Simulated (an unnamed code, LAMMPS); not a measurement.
# An extra electron or hole in a frame of aqueous H3O+ and HSO4-, 1.6 mol of acid per kg of water from 300 K (224 atoms)

Does an extra electron or hole in a frame of aqueous H3O+ and HSO4-, 1.6 mol of acid per kg of water from 300 K (224 atoms) stay spread out, or do the atoms trap it?

Main program and level: unnamed code; Kohn-Sham DFT, r2SCAN+D3(BJ), PAW (set soft_2), plane waves.

### 1. The starting structure

The cell holds 224 atoms: 78 O, 2 S and 144 H. Cell: a = 13.037 Å, b = 13.037 Å, c = 13.037 Å, α = 90.0°, β = 90.0°, γ = 90.0°. 68 H2O, 2 H3O+, 2 HSO4- placed at random, at 1.09 g/cm³; overlaps pushed apart, then 10 ps at 420 K with MMFF94 bonds, angles, torsions, charges and radii (Halgren, J. Comput. Chem. 17, 490 (1996)) in harmonic and 12-6 forms; SPC/E water (Berendsen, Grigera and Straatsma, J. Phys. Chem. 91, 6269 (1987)). Snapshot after 20 ps at 300 K and fixed volume.

What the set-up can't give: The network of contacts between molecules at the start is that of the classical potential that made the cell, and needn't be the one that DFT or experiment would give. Only the Γ point is sampled, in a cell whose shortest periodic width is 13 Å. The liquid is relaxed first, so the results are those of a frozen frame at zero temperature.

### 2. Single point at the start

The forces at the start show how far the geometry lies from a minimum of this functional.

Input file input.yaml:

```yaml
crystal:
  lattice:
    - [13.03711, 0.0, 0.0]
    - [0.0, 13.03711, 0.0]
    - [0.0, 0.0, 13.03711]
  atoms:
    - { symbol: O, position: [0.55879, 0.09973, 0.99877] }
    - { symbol: S, position: [0.51929, 0.98298, 0.98719] }
    - { symbol: O, position: [0.54662, 0.9389, 0.08717] }
    - { symbol: O, position: [0.5756, 0.94521, 0.90047] }
    - { symbol: O, position: [0.40982, 0.00041, 0.96804] }
    - { symbol: H, position: [0.63117, 0.08371, 0.01478] }
    - { symbol: O, position: [0.13744, 0.38595, 0.1318] }
    - { symbol: S, position: [0.02873, 0.37475, 0.18164] }
    - { symbol: O, position: [0.05421, 0.39464, 0.28766] }
    - { symbol: O, position: [0.99408, 0.27391, 0.15474] }
    - { symbol: O, position: [0.9794, 0.45599, 0.13024] }
    - { symbol: H, position: [0.12273, 0.41901, 0.06365] }
    - { symbol: O, position: [0.90777, 0.86836, 0.79363] }
    - { symbol: H, position: [0.85623, 0.91016, 0.75896] }
    - { symbol: H, position: [0.87757, 0.83031, 0.85282] }
    - { symbol: H, position: [0.95216, 0.91752, 0.83027] }
    - { symbol: O, position: [0.58078, 0.91332, 0.5818] }
    - { symbol: H, position: [0.5408, 0.8719, 0.63266] }
    - { symbol: H, position: [0.54814, 0.90588, 0.51291] }
    - { symbol: H, position: [0.64914, 0.87677, 0.57979] }
    - { symbol: O, position: [0.32624, 0.33016, 0.12559] }
    - { symbol: H, position: [0.25486, 0.34836, 0.14696] }
    - { symbol: H, position: [0.32595, 0.26158, 0.09123] }
    - { symbol: O, position: [0.33047, 0.23413, 0.77411] }
    - { symbol: H, position: [0.26468, 0.19891, 0.79184] }
    - { symbol: H, position: [0.35124, 0.28012, 0.83188] }
    - { symbol: O, position: [0.45933, 0.80193, 0.22934] }
    - { symbol: H, position: [0.49702, 0.86197, 0.20003] }
    - { symbol: H, position: [0.43674, 0.75568, 0.17247] }
    - { symbol: O, position: [0.00282, 0.67992, 0.54136] }
    - { symbol: H, position: [0.9925, 0.61268, 0.50593] }
    - { symbol: H, position: [0.95719, 0.7328, 0.50966] }
    [... 186 atom lines left out ...]
    - { symbol: O, position: [0.85676, 0.28723, 0.41421] }
    - { symbol: H, position: [0.91111, 0.27809, 0.46756] }
    - { symbol: H, position: [0.84207, 0.36198, 0.40523] }
    - { symbol: O, position: [0.22923, 0.43607, 0.51909] }
    - { symbol: H, position: [0.22182, 0.50581, 0.48802] }
    - { symbol: H, position: [0.19194, 0.38477, 0.47595] }
kpoints:
  mp_grid: { grid: [1, 1, 1] }
hamiltonian:
  xc: r2scan
  dispersion: d3bj
scf:
  occupations: { method: fermi_dirac, width: 0.05 }
output:
  forces: true
```

Launch:

```
> dft run input.yaml --threads 4 --pin off --max-ram 15872MiB --backend cpu --events-out ev --progress --plain --runs-dir out
```

Numbers of over 12 decimals in the logs are rounded to 6 here.

What it wrote:

```text
Warning: the engine holds no damping parameters fitted to this dispersion correction and functional, so the run takes those fitted to r2scan beside the three-body term, which d3bj leaves out (hamiltonian.dispersion, under Limitations)
Engine: dft, aarch64-unknown-linux-gnu
Pseudopotentials: kind: paw
Pseudopotential: O, paw, valence charge 6, recommended cutoff 500 eV (meta_gga), O.paw
Pseudopotential: S, paw, valence charge 6, recommended cutoff 500 eV (meta_gga), S.paw
Pseudopotential: H, paw, valence charge 1, recommended cutoff 500 eV (meta_gga), H.paw
[... 6 lines on functional and potentials left out ...]
Crystal: 224 atoms, lattice volume = 2215.869 Å³
Basis set: ecut = 500 eV, 56259 PW (Γ), exchange–correlation on 384×384×384 points (64 copies of the dense FFT grid, shifted against one another)
Bands: 536, of which v1, the nominal top of the filled ones, is band 312 counted from 1 (311 counted from 0)
Symmetry: 1 space group operations
Space group: P1 (ITA 1), of the structure as read, at distance tolerance 1.3e-4 Å
k-points: 1
[... 9 lines on functional and potentials left out ...]
Initial density: superposition of atomic densities (neutral atoms: chi_scale 0, normalization atom), corrected by the library's trained network
Initial wavefunctions: pseudopotential atomic-orbital guess
Functional: x = r2scan, c = r2scan; τ floored in thin density (d = 2e-4 eV/Å³)
SCF iter   1: F=—  HF=-48478.784845 eV  |F-HF|=—  |Δ(HF+E_count)|=         —  Δρ=6.46e-3  dr2=9.91e-1  dr2_τ=1.05e1  ethr=1.77e-3  ⟨swp⟩=6.0  Hψ=2266  notcnv=0  defer=190
preconditioner: auto → Resta (q_TF=auto, 2.209 Å⁻¹)  ε∞=2.1  [insulator: Δε(μ)=4.925 eV  Ē_g=18.969 eV  σ=0.050 eV  W_gap=1.00  n_scr=436 (ndim 8)  ℏωp=19.6 eV  f_vac=0.275  D(μ)=0.00/eV (n_scr^D=0)  ε∞_Penn≈2.1]
SCF iter   2: F=—  HF=-48475.706789 eV  |F-HF|=—  |Δ(HF+E_count)|=    3.08e0  Δρ=3.73e-3  dr2=1.43e-1  dr2_τ=3.10e-2  ethr=1.59e-4  ⟨swp⟩=3.0  Hψ=944  notcnv=0  defer=216
SCF iter   3: F=—  HF=-48475.698578 eV  |F-HF|=—  |Δ(HF+E_count)|=   8.21e-3  Δρ=1.46e-3  dr2=3.46e-2  dr2_τ=2.62e-3  ethr=2.29e-5  ⟨swp⟩=2.0  Hψ=632  notcnv=0  defer=41
automatic band count: iteration 3 solves 361 bands in place of 536: the levels show a gap, and the empty bands left out lie too high to hold charge; the band table lists the bands solved (type scf.n_extra_bands for more)
SCF iter   4: F=—  HF=-48475.713011 eV  |F-HF|=—  |Δ(HF+E_count)|=   1.44e-2  Δρ=3.04e-4  dr2=1.74e-3  dr2_τ=2.97e-4  ethr=5.55e-6  ⟨swp⟩=2.0  Hψ=640  notcnv=0  defer=41
SCF iter   5: F=—  HF=-48475.713377 eV  |F-HF|=—  |Δ(HF+E_count)|=   3.66e-4  Δρ=1.52e-4  dr2=4.25e-4  dr2_τ=5.85e-5  ethr=2.80e-7  ⟨swp⟩=3.0  Hψ=633  notcnv=0  defer=41
SCF iter   6: F=—  HF=-48475.713519 eV  |F-HF|=—  |Δ(HF+E_count)|=   1.43e-4  Δρ=4.48e-5  dr2=5.33e-5  dr2_τ=6.15e-6  ethr=6.81e-8  ⟨swp⟩=3.0  Hψ=629  notcnv=0  defer=41
SCF iter   7: F=—  HF=-48475.716595 eV  |F-HF|=—  |Δ(HF+E_count)|=   3.08e-3  Δρ=1.69e-5  dr2=6.51e-6  dr2_τ=6.69e-7  ethr=8.55e-9  ⟨swp⟩=2.0  Hψ=672  notcnv=0  defer=41
SCF iter   8: F=—  HF=-48475.716601 eV  |F-HF|=—  |Δ(HF+E_count)|=   6.69e-6  Δρ=8.96e-6  dr2=1.49e-6  dr2_τ=2.01e-7  ethr=1.04e-9  ⟨swp⟩=3.0  Hψ=724  notcnv=0  defer=41
SCF iter   9: F=-48475.716602 eV  HF=-48475.716602 eV  |F-HF|=1.96e-7  |Δ(HF+E_count)|=   8.71e-7  Δρ=1.87e-6  dr2=8.80e-8  dr2_τ=8.24e-9  ethr=1.60e-11  ⟨swp⟩=4.0  Hψ=1677  notcnv=0
SCF 1 converged in 9 iterations: F = -48475.716602 eV  dr2 = 8.80e-8
  greatest PAW one-centre occupation: 0.886 electrons in one spin orbital (limit 2), on the O atom at site 10 (counted from 0), in its partial waves of l = 0
SCF converged after 9 iterations
Free energy (F): -48475.716602 eV
Harris-Foulkes:  -48475.716602 eV  (|F-HF|=1.96e-7)
Internal energy: -48475.716602 eV  (E = F + TS)
E sigma→0 (E₀):  -48475.716602 eV
Fermi energy:    0.045057 eV
--- Per-component energies (eV) ---
  E_band       = -6434.893592
  E_kinetic    = 15918.502363
  E_local      = -51098.255255  (includes V_loc(G=0)·N_el)
  E_nonlocal   = 4003.856230
  E_hartree    = 18665.441064
  E_xc         = -7124.909381
  E_vxc        = -10241.980983  (∫ρ·V_xc dr)
  E_paw        = -13819.398257  (= ΣΔE_a)
  E_vpaw       = -3050.221205  (= ΣTr[D̂ρ^β])
  E_aug_tail   = 0.020889  (compensation charges beyond the density's cutoff)
  E_vtau       = 702.321030  (kinetic-family band-sum trace: ∫τ·v_τ [+ j·A + Jᵃ·Aᵃ] dr)
  E_ewald      = -15014.184369
  E_disp       = -4.078962  (pairwise vdW)
  E_core_change = -2.710925  (= ΣΔE_core)
  E_smearing   = -0.000000  (= −TS)
  E_closure    = 0.000000  (closes the sum)
  Σ components = -48475.716602   (vs F -48475.716602, Δ=0.00e0)
--- Forces (eV/Å), atoms counted from 1 ---
  atom   1  O     -0.18687290    -1.20857295    -0.01372827
  atom   2  S      0.73122058     2.79395512     0.59227029
  atom   3  O     -1.55247800    -0.07348046    -1.10914972
  atom   4  O     -0.07572283    -0.44778819     0.94133290
  atom   5  O      0.56968911    -0.53517169     0.57452442
  atom   6  H      1.06304187     0.73522933     0.15093332
  atom   7  O      0.35335426     0.11142998    -1.18972050
  atom   8  S      3.06992632     0.28192849     0.32145864
  atom   9  O     -0.85138669    -0.59473753     0.26032211
  atom  10  O     -0.53888340    -0.34670656    -0.60678797
  atom  11  O     -2.07796142     1.70506714     0.18048312
  atom  12  H      0.80895436    -0.31063350     0.06078280
  atom  13  O      0.81252103    -0.44605760     0.32680015
  atom  14  H     -1.13679263     0.20915013    -0.12893679
[...]
atom 223  H      0.15480786    -1.39362621     0.51951027
  atom 224  H      0.57008982     0.91873499     0.43948504
  max |Σ_I F_I| component: 7.75e-5 eV/Å
```

Run time: 84 s. Hardware: 4 threads of Arm Neoverse V1, shared host; peak memory 6.2 GiB; 5.4 min of CPU time.

Notices of the run: dispersion damping borrowed.

The r.m.s. force at the start is 0.73 eV/Å.

### 3. Relaxation

With the cell held, the atoms are moved downhill towards a nearby minimum.

Input file input.yaml:

```yaml
crystal:
  lattice:
    - [13.03711, 0.0, 0.0]
    - [0.0, 13.03711, 0.0]
    - [0.0, 0.0, 13.03711]
  atoms:
    [... the 224 atom lines of step 2 ...]
kpoints:
  mp_grid: { grid: [1, 1, 1] }
hamiltonian:
  xc: r2scan
  dispersion: d3bj
scf:
  occupations: { method: fermi_dirac, width: 0.05 }
output:
  forces: true
relax:
  f_tol: 0.06
  max_steps: 150
```

What it wrote:

```text
[...]
Crystal: 224 atoms, lattice volume = 2215.869 Å³
Basis set: ecut = 500 eV, 56259 PW (Γ), exchange–correlation on 384×384×384 points (64 copies of the dense FFT grid, shifted against one another)
Bands: 536, of which v1, the nominal top of the filled ones, is band 312 counted from 1 (311 counted from 0)
Symmetry: 1 space group operations
[...]
k-points: 1
[...]
SCF iter   1: F=—  HF=-48478.784842 eV  |F-HF|=—  |Δ(HF+E_count)|=         —  Δρ=6.46e-3  dr2=9.91e-1  dr2_τ=1.05e1  ethr=1.77e-3  ⟨swp⟩=6.0  Hψ=2266  notcnv=0  defer=190
[...]
SCF iter   7: F=-48475.716600 eV  HF=-48475.716595 eV  |F-HF|=5.50e-6  |Δ(HF+E_count)|=   4.50e-5  Δρ=1.69e-5  dr2=6.50e-6  dr2_τ=6.62e-7  ethr=8.54e-9  ⟨swp⟩=4.0  Hψ=1166  notcnv=0
SCF 1 converged in 7 iterations: F = -48475.716600 eV  dr2 = 6.50e-6
[...]
relax step   1: F+E_penalty+E_count = -48475.71660001 eV  Δ(F+E_penalty+E_count) = +0.000e0 eV  max|allowed force component| = 3.070e0 eV/Å  Δτ_max = 0.0000 Å  (7 SCF iters, dr2 threshold 9.00e-5 eV, accepted)
[... from here on, the SCF cycles and remarks between the steps are left out ...]
relax step   2: F+E_penalty+E_count = -48482.26266323 eV  Δ(F+E_penalty+E_count) = -6.546e0 eV  max|allowed force component| = 2.040e0 eV/Å  Δτ_max = 0.1949 Å  (7 SCF iters, dr2 threshold 1.00e-4 eV, accepted)
relax step   3: F+E_penalty+E_count = -48484.93720856 eV  Δ(F+E_penalty+E_count) = -2.675e0 eV  max|allowed force component| = 1.647e0 eV/Å  Δτ_max = 0.1970 Å  (7 SCF iters, dr2 threshold 1.00e-4 eV, accepted)
relax step   4: F+E_penalty+E_count = -48486.49944190 eV  Δ(F+E_penalty+E_count) = -1.562e0 eV  max|allowed force component| = 1.468e0 eV/Å  Δτ_max = 0.1921 Å  (7 SCF iters, dr2 threshold 1.00e-4 eV, accepted)
relax step   5: F+E_penalty+E_count = -48487.29139110 eV  Δ(F+E_penalty+E_count) = -7.919e-1 eV  max|allowed force component| = 1.347e0 eV/Å  Δτ_max = 0.1929 Å  (7 SCF iters, dr2 threshold 1.00e-4 eV, accepted)
relax step   6: F+E_penalty+E_count = -48487.89865144 eV  Δ(F+E_penalty+E_count) = -6.073e-1 eV  max|allowed force component| = 1.247e0 eV/Å  Δτ_max = 0.1951 Å  (7 SCF iters, dr2 threshold 1.00e-4 eV, accepted)
relax step   7: F+E_penalty+E_count = -48488.36260465 eV  Δ(F+E_penalty+E_count) = -4.640e-1 eV  max|allowed force component| = 7.840e-1 eV/Å  Δτ_max = 0.2000 Å  (7 SCF iters, dr2 threshold 1.00e-4 eV, accepted)
relax step   8: F+E_penalty+E_count = -48488.74571640 eV  Δ(F+E_penalty+E_count) = -3.831e-1 eV  max|allowed force component| = 5.307e-1 eV/Å  Δτ_max = 0.1926 Å  (7 SCF iters, dr2 threshold 1.00e-4 eV, accepted)
relax step   9: F+E_penalty+E_count = -48488.98170173 eV  Δ(F+E_penalty+E_count) = -2.360e-1 eV  max|allowed force component| = 3.067e-1 eV/Å  Δτ_max = 0.1950 Å  (7 SCF iters, dr2 threshold 1.00e-4 eV, accepted)
relax step  10: F+E_penalty+E_count = -48489.14489584 eV  Δ(F+E_penalty+E_count) = -1.632e-1 eV  max|allowed force component| = 9.525e-1 eV/Å  Δτ_max = 0.1965 Å  (7 SCF iters, dr2 threshold 3.14e-5 eV, accepted)
relax step  11: F+E_penalty+E_count = -48489.33096605 eV  Δ(F+E_penalty+E_count) = -1.861e-1 eV  max|allowed force component| = 4.353e-1 eV/Å  Δτ_max = 0.1951 Å  (7 SCF iters, dr2 threshold 1.00e-4 eV, accepted)
relax step  12: F+E_penalty+E_count = -48489.49507484 eV  Δ(F+E_penalty+E_count) = -1.641e-1 eV  max|allowed force component| = 3.969e-1 eV/Å  Δτ_max = 0.1951 Å  (7 SCF iters, dr2 threshold 3.96e-5 eV, accepted)
relax step  13: F+E_penalty+E_count = -48489.63034856 eV  Δ(F+E_penalty+E_count) = -1.353e-1 eV  max|allowed force component| = 4.440e-1 eV/Å  Δτ_max = 0.1929 Å  (7 SCF iters, dr2 threshold 3.29e-5 eV, accepted)
relax step  14: F+E_penalty+E_count = -48489.76562653 eV  Δ(F+E_penalty+E_count) = -1.353e-1 eV  max|allowed force component| = 4.544e-1 eV/Å  Δτ_max = 0.1948 Å  (7 SCF iters, dr2 threshold 1.00e-4 eV, accepted)
relax step  15: F+E_penalty+E_count = -48489.88474599 eV  Δ(F+E_penalty+E_count) = -1.191e-1 eV  max|allowed force component| = 3.025e-1 eV/Å  Δτ_max = 0.1954 Å  (7 SCF iters, dr2 threshold 1.00e-4 eV, accepted)
relax step  16: F+E_penalty+E_count = -48489.99336400 eV  Δ(F+E_penalty+E_count) = -1.086e-1 eV  max|allowed force component| = 3.466e-1 eV/Å  Δτ_max = 0.1952 Å  (7 SCF iters, dr2 threshold 4.06e-5 eV, accepted)
relax step  17: F+E_penalty+E_count = -48490.07560808 eV  Δ(F+E_penalty+E_count) = -8.224e-2 eV  max|allowed force component| = 1.690e-1 eV/Å  Δτ_max = 0.1911 Å  (6 SCF iters, dr2 threshold 5.33e-5 eV, accepted)
relax step  18: F+E_penalty+E_count = -48490.14251817 eV  Δ(F+E_penalty+E_count) = -6.691e-2 eV  max|allowed force component| = 1.474e-1 eV/Å  Δτ_max = 0.1933 Å  (7 SCF iters, dr2 threshold 6.80e-6 eV, accepted)
relax step  19: F+E_penalty+E_count = -48490.20077370 eV  Δ(F+E_penalty+E_count) = -5.826e-2 eV  max|allowed force component| = 3.435e-1 eV/Å  Δτ_max = 0.1950 Å  (8 SCF iters, dr2 threshold 5.17e-6 eV, accepted)
relax step  20: F+E_penalty+E_count = -48490.24572251 eV  Δ(F+E_penalty+E_count) = -4.495e-2 eV  max|allowed force component| = 3.147e-1 eV/Å  Δτ_max = 0.1838 Å  (7 SCF iters, dr2 threshold 8.98e-5 eV, accepted)
relax step  21: F+E_penalty+E_count = -48490.27301065 eV  Δ(F+E_penalty+E_count) = -2.729e-2 eV  max|allowed force component| = 2.100e-1 eV/Å  Δτ_max = 0.1230 Å  (6 SCF iters, dr2 threshold 8.31e-5 eV, accepted)
relax step  22: F+E_penalty+E_count = -48490.29492382 eV  Δ(F+E_penalty+E_count) = -2.191e-2 eV  max|allowed force component| = 1.970e-1 eV/Å  Δτ_max = 0.0910 Å  (6 SCF iters, dr2 threshold 1.96e-5 eV, accepted)
relax step  23: F+E_penalty+E_count = -48490.31165214 eV  Δ(F+E_penalty+E_count) = -1.673e-2 eV  max|allowed force component| = 2.293e-1 eV/Å  Δτ_max = 0.1256 Å  (6 SCF iters, dr2 threshold 1.73e-5 eV, accepted)
relax step  24: F+E_penalty+E_count = -48490.32945306 eV  Δ(F+E_penalty+E_count) = -1.780e-2 eV  max|allowed force component| = 4.062e-1 eV/Å  Δτ_max = 0.1949 Å  (6 SCF iters, dr2 threshold 4.63e-5 eV, accepted)
[...]
relax step  28: F+E_penalty+E_count = -48490.37091102 eV  Δ(F+E_penalty+E_count) = -9.379e-3 eV  max|allowed force component| = 1.238e-1 eV/Å  Δτ_max = 0.1043 Å  (9 SCF iters, accepted)
[...]
relax step  43: F+E_penalty+E_count = -48490.74108745 eV  Δ(F+E_penalty+E_count) = -2.405e-2 eV  max|allowed force component| = 5.118e-1 eV/Å  Δτ_max = 0.1714 Å  (6 SCF iters, dr2 threshold 1.00e-4 eV, accepted)
relax step  44: F+E_penalty+E_count = -48490.76511400 eV  Δ(F+E_penalty+E_count) = -2.403e-2 eV  max|allowed force component| = 3.401e-1 eV/Å  Δτ_max = 0.1482 Å  (6 SCF iters, dr2 threshold 1.00e-4 eV, accepted)
relax step  45: F+E_penalty+E_count = -48490.77792350 eV  Δ(F+E_penalty+E_count) = -1.281e-2 eV  max|allowed force component| = 2.239e-1 eV/Å  Δτ_max = 0.1386 Å  (6 SCF iters, dr2 threshold 5.11e-5 eV, accepted)
relax step  46: F+E_penalty+E_count = -48490.78372657 eV  Δ(F+E_penalty+E_count) = -5.803e-3 eV  max|allowed force component| = 3.054e-1 eV/Å  Δτ_max = 0.1021 Å  (7 SCF iters, dr2 threshold 2.17e-5 eV, accepted)
relax step  47: F+E_penalty+E_count = -48490.78945035 eV  Δ(F+E_penalty+E_count) = -5.724e-3 eV  max|allowed force component| = 1.428e-1 eV/Å  Δτ_max = 0.0436 Å  (5 SCF iters, dr2 threshold 4.04e-5 eV, accepted)
relax step  48: F+E_penalty+E_count = -48490.79267437 eV  Δ(F+E_penalty+E_count) = -3.224e-3 eV  max|allowed force component| = 1.284e-1 eV/Å  Δτ_max = 0.2000 Å  (7 SCF iters, dr2 threshold 4.46e-6 eV, accepted)
relax step  49: F+E_penalty+E_count = -48490.79667784 eV  Δ(F+E_penalty+E_count) = -4.003e-3 eV  max|allowed force component| = 1.027e-1 eV/Å  Δτ_max = 0.0396 Å  (6 SCF iters, dr2 threshold 3.61e-6 eV, accepted)
relax step  50: F+E_penalty+E_count = -48490.79890182 eV  Δ(F+E_penalty+E_count) = -2.224e-3 eV  max|allowed force component| = 6.719e-2 eV/Å  Δτ_max = 0.0797 Å  (6 SCF iters, dr2 threshold 6.75e-6 eV, accepted)
relax step  51: F+E_penalty+E_count = -48490.80041655 eV  Δ(F+E_penalty+E_count) = -1.515e-3 eV  max|allowed force component| = 5.227e-2 eV/Å  Δτ_max = 0.1044 Å  (8 SCF iters, accepted)
[...]
SCF iter   2: F=-48490.800417 eV  HF=-48490.800417 eV  |F-HF|=4.88e-8  |Δ(HF+E_count)|=   4.69e-8  Δρ=7.25e-7  dr2=2.06e-8  dr2_τ=1.81e-9  ethr=1.51e-11  ⟨swp⟩=4.0  Hψ=1273  notcnv=0
SCF 52 converged in 2 iterations: F = -48490.800417 eV  dr2 = 2.06e-8
SCF converged after 2 iterations
Free energy (F): -48490.800417 eV
[...]
Internal energy: -48490.800417 eV  (E = F + TS)
E sigma→0 (E₀):  -48490.800417 eV
Fermi energy:    0.064029 eV
[...]
Σ components = -48490.800417   (vs F -48490.800417, Δ=0.00e0)
--- Forces (eV/Å), atoms counted from 1 ---
  atom   1  O      0.00814954     0.00674514     0.00441000
  atom   2  S      0.00989840    -0.00459745    -0.00621919
  atom   3  O     -0.01274720     0.00269853     0.01787755
  atom   4  O      0.00661651    -0.00094526    -0.00822877
[...]
atom 224  H     -0.00036153    -0.00203256    -0.00162656
  max |Σ_I F_I| component: 1.56e-4 eV/Å
--- Relaxed structure (51 steps of the walk, 51 accepted, 0 SCFs on fresh bases) ---
  F+E_penalty+E_count = -48490.80041655 eV   max|allowed force component| = 5.227e-2 eV/Å
  atoms:
    - { symbol: O, position: [0.579586, 0.073419, 1.067911] }
    - { symbol: S, position: [0.523909, 0.970022, 1.046609] }
    - { symbol: O, position: [0.519211, 0.916527, 0.145013] }
    - { symbol: O, position: [0.583162, 0.915340, 0.969345] }
[...]
- { symbol: H, position: [0.223078, 0.389437, 0.458919] }
```

It took 49 min on 4 threads; peak memory 6.1 GiB; 3.2 h of CPU time.

The relaxation converged after 51 steps, 15.1 eV below its start, with a largest force component of 0.052 eV/Å.

(Part 1 of 4 ends here.)

[Logs are printed without paths, hosts, clocks, repeated set-up lines and the standing remarks that a program may print on its own settings, such as how far it seeks lower states.]

[Hosts, paths, dates, database ids (printed as entryN), source tags and the programs' standing remarks are cut or masked in the printed files.]

[The MMFF94 radii named for the starting cell were scaled by 0.96; in molecules described by MMFF94, hydrogen bound to N, O or S took a small fixed 12-6 site in their place.]
